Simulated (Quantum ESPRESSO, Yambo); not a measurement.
# WO3 (Pm-3m): G0W0 with Yambo, start to end, part 3 of 3

How does a plane-wave GW calculation on WO3 (Pm-3m) run from the first input to the gap?

Quantum ESPRESSO 7.5 and Yambo 5.3.0; PBEsol and many-body steps on it, plane waves. Known limits of the many-body steps: not at the basis limit; no spin-orbit coupling; coarse k mesh.

So far. Step 3 (Bands along the symmetry lines): The gap is 0.585 eV, as in the run before at this level. Step 4 (Empty states on the mesh, 4×4×4 mesh, 97 bands): On this mesh the gap is 0.585 eV.

## Step 6: Screening and self-energy, 4×4×4 mesh, 97 bands, screening to 122.5 eV

G0W0 replaces the xc potential by the self-energy, built once from these orbitals. Only a window of levels is corrected, while the sums run over the empty bands that the input names.

This step: G0W0 on PBEsol, plane waves, norm-conserving pseudopotentials.

gw1.in reads:

```
HF_and_locXC
gw0
dyson
ppa
em1d
rim_cut
RandQpts= 1000000
RandGvec= 1 RL
EXXRLvcs= 72 Ry
VXCRLvcs= 288 Ry
Chimod= "HARTREE"
% BndsRnXp
 1 | 97 |
%
NGsBlkXp= 9 Ry
% LongDrXp
 1 | 1 | 1 |
%
% GbndRnge
 1 | 97 |
%
DysSolver= "n"
ExtendOut
PPAPntXp= 27.21138 eV
% QPkrange
 1 | 10 | 8 | 22 |
%
```

Command:

```sh
> OMP_NUM_THREADS=1 mpirun -n 4 yambo -F gw1.in -J gw1 -C gw1 > gw1.log
```

The program printed:

```text
 Yambo, version 5.3.0

 [02] CORE Variables Setup
 =========================

  [... cell, symmetries and grids as in the set-up ...]

  [02.05] Energies & Occupations
  ==============================

  [X] === General ===
  [X] Electronic Temperature                        :  0.000000  0.000000 [eV K]
  [X] Bosonic    Temperature                        :  0.000000  0.000000 [eV K]
  [X] Finite Temperature mode                       : no
  [X] El. density                                   :  0.58033E+24 [cm-3]
  [X] Fermi Level                                   :  5.930474 [eV]

  [X] === Gaps and Widths ===
  [X] Conduction Band Min                           :  0.585310 [eV]
  [X] Valence Band Max                              :  0.000000 [eV]
  [X] Filled Bands                                  :  16
  [X] Empty Bands                                   :   17   97
  [X] Direct Gap                                    :  1.637047 [eV]
  [X] Direct Gap localized at k                     :  1
  [X] Indirect Gap                                  :  0.585310 [eV]
  [X] Indirect Gap between kpts                     :  10   1
  [X] Last valence band width                       :  1.084427 [eV]
  [X] 1st conduction band width                     :  4.925426 [eV]

 [03] Transferred momenta grid and indexing
 ==========================================

 IBZ Q-points                                      :  10
 BZ  Q-points                                      :   64

 K/Q-points units:
 rlu = crystal or reduced units; cc = cartesian coordinates; iku = interal k-units

 Q [ 1]         [rlu]:  0.000000  0.000000  0.000000
 Q [ 2]         [rlu]:  0.000000  0.000000  0.250000
 Q [ 3]         [rlu]:  0.000000  0.000000 -0.500000
 Q [ 4]         [rlu]:  0.000000  0.250000  0.250000
 Q [ 5]         [rlu]:  0.000000  0.250000 -0.500000
 Q [ 6]         [rlu]:  0.000000 -0.500000 -0.500000
 Q [ 7]         [rlu]:  0.250000  0.250000  0.250000
 Q [ 8]         [rlu]:  0.250000  0.250000 -0.500000
 Q [ 9]         [rlu]:  0.250000 -0.500000 -0.500000
 Q [10]         [rlu]: -0.500000 -0.500000 -0.500000

 [04] Coloumb potential Random Integration (RIM)
 ===============================================

  [04.01] RIM initialization
  ==========================

  * Diagonal components only detected *

  8 x (sBL volume)        :  0.083325 [a.u.]
  sBZ random points       :  1000000
  Points outside the sBZ  :   7992674
  RL volume               :  0.666602 [a.u.]
  Integrated volume       :  0.667213 [a.u.]

  [04.02] RIM integrals
  =====================

  Gamma point sphere radius             :  0.079228 [a.u.]
  Points outside the sphere             :   799758
  [Int_sBZ(q=0) 1/q^2]*(Vol_sBZ)^(-1/3) =:  7.677921
                                 should be <:  7.795600

  Summary of Coulomb integrals for non-metallic bands |Q|[au] RIM/Bare

  Q [1] 0.100000E-4 0.984904 * Q [2] 0.218388 1.050352
  Q [4] 0.308847 1.048056 * Q [7] 0.378259 1.034451
  Q [3] 0.436776 1.019613 * Q [5] 0.488331 1.017752
  Q [8] 0.534939 1.015471 * Q [6] 0.617695 1.012155
  Q [9] 0.655164 1.010963 * Q [10] 0.756518 1.008585

 [05] Dipoles
 ============

  [05.01] Setup: observables and procedures
  =========================================

  [WARNING] [x,Vnl] slows the Dipoles computation. To neglect it rename the ns.kb_pp file

 [06] Dynamic Dielectric Matrix (PPA)
 ====================================

 [WR./gw1//ndb.pp]---------------------------------------------------------------
  Brillouin Zone Q/K grids (IBZ/BZ)                :   10   64   10   64
  RL vectors                                       :   4945 [WF]
  Coulomb cutoff potential                         : none
  Electronic Temperature                           :  0.000000 [K]
  Bosonic    Temperature                           :  0.000000 [K]
  PPA    diel. fun.  energies                      : Perdew, Burke & Ernzerhof SOL(X)+Perdew, Burke & Ernzerhof SOL(C)
  wavefunctions                                    : Perdew, Burke & Ernzerhof SOL(X)+Perdew, Burke & Ernzerhof SOL(C)
  Global Gauge                                     : length
  X matrix size                                    :  179
  X band range                                     :    1   97
  X e/h energy range                               : -1.000000 -1.000000 [eV]
  X Time ordering                                  : R
  X Hxc Kernel                                     : HARTREE
  X Drude frequency                                :  0.000000  0.000000
  X poles                                          :  100.0000 [o/o]
  RL vectors in the sum                            :   4945
  [r,Vnl] included                                 : yes
  Field direction                                  :  0.577350E-5  0.577350E-5  0.577350E-5
  BZ energy Double Grid                            : no
  BZ energy DbGd points                            : 0
  BZ Q point size factor                           : -1.000000
  X Optical Averaged directions                    : none

 [07] Local Exchange-Correlation + Non-Local Fock
 ================================================

 [VXC] Plane waves :  30839
 [EXS] Plane waves :   3911

 QP @ state[ 1 ] K range:   1  10
 QP @ state[ 1 ] b range:   8  22

 [xc] Functional : Perdew, Burke & Ernzerhof SOL(X)+Perdew, Burke & Ernzerhof SOL(C)
 [xc] LIBXC used to calculate xc functional
  PP Number of Atomic Species                      :  2
  NLCC RL compoments                               :  30839
  PP Number of Atomic Species                      :  2
  NLCC RL compoments                               :  30839

 [xc] E_xc :  -17.86001 [Ha]
      E_xc :  -35.72002 [Ry]

  Local XC kind (lXC) : Perdew, Burke & Ernzerhof SOL(X)+Perdew, Burke & Ernzerhof SOL(C)
  Non-Local XC kind (nlXC) : Hartree-Fock

  Corrections @ K [1] :  [eV]
 <8|nlXC|8> = -24.39766 -0.12975E-16 <8|lXC|8> = -18.74042  0.37763E-15
 <9|nlXC|9> = -24.39765  0.23209E-17 <9|lXC|9> = -18.74042  0.94408E-16
 <10|nlXC|10> = -24.39765  0.87154E-17 <10|lXC|10> = -18.74042 -0.14161E-15
 <11|nlXC|11> = -24.24585 -0.19334E-16 <11|lXC|11> = -19.28857 -0.47204E-16
 <12|nlXC|12> = -24.24599 -0.86301E-17 <12|lXC|12> = -19.28857  0.000000
 <13|nlXC|13> = -24.24590 -0.37855E-18 <13|lXC|13> = -19.28857  0.37763E-15
 <14|nlXC|14> = -25.14111  0.66695E-17 <14|lXC|14> = -20.31592  0.94408E-16
 <15|nlXC|15> = -25.14105  0.11463E-16 <15|lXC|15> = -20.31592  0.75527E-15
 <16|nlXC|16> = -25.14104 -0.87724E-17 <16|lXC|16> = -20.31592 -0.18882E-15
 <17|nlXC|17> = -11.47323 -0.56391E-17 <17|lXC|17> = -16.43210 -0.18882E-15
[...]
Corrections @ K [2] :  [eV]
[...]
Corrections @ K [3] :  [eV]
[...]
Corrections @ K [4] :  [eV]
[...]
Corrections @ K [5] :  [eV]
[...]
[... 4 further k-points ...]
  Corrections @ K [10] :  [eV]
[...]
<18|nlXC|18> = -12.43687 -0.15117E-17 <18|lXC|18> = -19.30133  0.70806E-16
 <19|nlXC|19> = -12.43685 -0.17539E-17 <19|lXC|19> = -19.30133 -0.47204E-16
 <20|nlXC|20> = -1.847690 -0.86676E-18 <20|lXC|20> = -5.557909  0.88508E-17
 <21|nlXC|21> = -13.92494 -0.16738E-17 <21|lXC|21> = -22.16754  0.16521E-15
 <22|nlXC|22> = -13.92494 -0.66255E-18 <22|lXC|22> = -22.16755 -0.59005E-16

  [07.01] Hartree-Fock occupations report
  =======================================

  [Hartree-Fock] === General ===
  [Hartree-Fock] Electronic Temperature             :  0.000000  0.000000 [eV K]
  [Hartree-Fock] Bosonic    Temperature             :  0.000000  0.000000 [eV K]
  [Hartree-Fock] Finite Temperature mode            : no
  [Hartree-Fock] El. density                        :  0.58033E+24 [cm-3]
  [Hartree-Fock] Fermi Level                        :  5.930474 [eV]

  [Hartree-Fock] === Gaps and Widths ===
  [Hartree-Fock] Conduction Band Min                :  5.544178 [eV]
  [Hartree-Fock] Valence Band Max                   : -4.924283 [eV]
  [Hartree-Fock] Filled Bands                       :  16
  [Hartree-Fock] Empty Bands                        :   17   97
  [Hartree-Fock] Direct Gap                         :  11.42103 [eV]
  [Hartree-Fock] Direct Gap localized at k          :  1
  [Hartree-Fock] Indirect Gap                       :  10.46846 [eV]
  [Hartree-Fock] Indirect Gap between kpts          :  10   1
  [Hartree-Fock] Last valence band width            :  1.025404 [eV]
  [Hartree-Fock] 1st conduction band width          :  6.831019 [eV]

 [08] Dyson equation: Newton solver
 ==================================

  [08.01] G0W0 (W PPA)
  ====================

  [  GW  ] Bands range     :    1   97
  [GW/PPA] G damping       :  0.100000 [eV]

  QP @ state[ 1 ] K range:   1  10
  QP @ state[ 1 ] b range:   8  22

   Sc/G bands                                       :    1   97
   Sc/G damping                                     :  0.100000 ev
   Sc bands terminator                              : no
   Sx RL components                                 :   3911

   QP @ state[ 1 ] K range                          :   1  10
   QP @ state[ 1 ] b range                          :   8  22
   GF energies kind                                 : Perdew, Burke & Ernzerhof SOL(X)+Perdew, Burke & Ernzerhof SOL(C)
   GF WF`s kind                                     : Perdew, Burke & Ernzerhof SOL(X)+Perdew, Burke & Ernzerhof SOL(C)
   Xs energies kind                                 : Perdew, Burke & Ernzerhof SOL(X)+Perdew, Burke & Ernzerhof SOL(C)
   Xs WF`s kind                                     : Perdew, Burke & Ernzerhof SOL(X)+Perdew, Burke & Ernzerhof SOL(C)

 [11] Game Over & Game summary
```

This step gave:

```
G0W0 gap on the mesh                         : 1.415 eV
starting gap on the mesh                     : 0.5853 eV
k of the valence top                         : -0.5, -0.5, -0.5
k of the conduction bottom                   : 0, 0, 0
least direct G0W0 gap on the computed points : 2.568 eV
Z at the valence top                         : 0.7485
Z at the conduction bottom                   : 0.8060
```

The gap on the mesh goes from 0.59 eV to 1.42 eV, a correction of +0.83 eV.

Limits: finite bands, cutoff and mesh; no spin-orbit coupling; coarse k mesh. v1 is the top filled band, c1 the lowest empty one. The levels before and after the correction (eV, zero at the valence-band top of each column):

```tsv
	conduction bottom	valence top
Kohn-Sham	0.59	0.00
G0W0	1.42	0.00
```

```tsv
	level	energy (eV)
Kohn-Sham	Γ v3-v1	-1.052
Kohn-Sham	Γ c1-c3	0.585
Kohn-Sham	(-0.5 -0.5 -0.5) v3-v1	0.000
Kohn-Sham	(-0.5 -0.5 -0.5) c1-c3	5.511
G0W0	Γ v3-v1	-1.154
G0W0	Γ c1-c3	1.415
G0W0	(-0.5 -0.5 -0.5) v3-v1	0.000
G0W0	(-0.5 -0.5 -0.5) c1-c3	6.697
```

## Step 7: Where the time went

Times are wall times on the hardware named with each run, good to a factor of about two.

```tsv
step	time	memory (GiB)
ground state	8.4 s	0.28
bands along the symmetry lines	5.2 s	0.24
empty states on the mesh	11 s	0.33
```

## Step 8: What came out

| Property | Result |
| --- | --- |
| PBEsol gap | 0.59 eV, indirect |
| G0W0 gap on the mesh | 1.42 eV |
| GW settings | 4×4×4 mesh, 97 bands, screening to 122.5 eV, Godby-Needs plasmon pole |
| known limits | not at the basis limit; no spin-orbit coupling; coarse k mesh |

G0W0 moves the gap on the mesh from 0.59 eV to 1.42 eV (+0.83 eV), with Z of 0.75 and 0.81 at the edges. The dearest step here is «screening and self-energy». Bands and cutoff are finite, so the gap is not at the basis limit. The miss can reach some tenths of an eV and take either sign; the mesh is an error of its own. The 4×4×4 mesh is coarse for this cell, which bears on the long-range parts of exchange and screening. The many-body steps are scalar-relativistic: spin-orbit coupling is not in them.

[Paths, hosts, dates, memory and timing lines, banners, echoed tables and standing remarks are left out of the program output.]

[Logs are printed without paths, hosts, clocks, repeated set-up lines and the standing remarks that a program may print on its own settings, such as how far it seeks lower states.]

[Runs of the session that timed out or met a known fault of the program may be left out.]

[Hosts, paths, dates, database ids (printed as entryN), source tags and the programs' standing remarks are cut or masked in the printed files.]
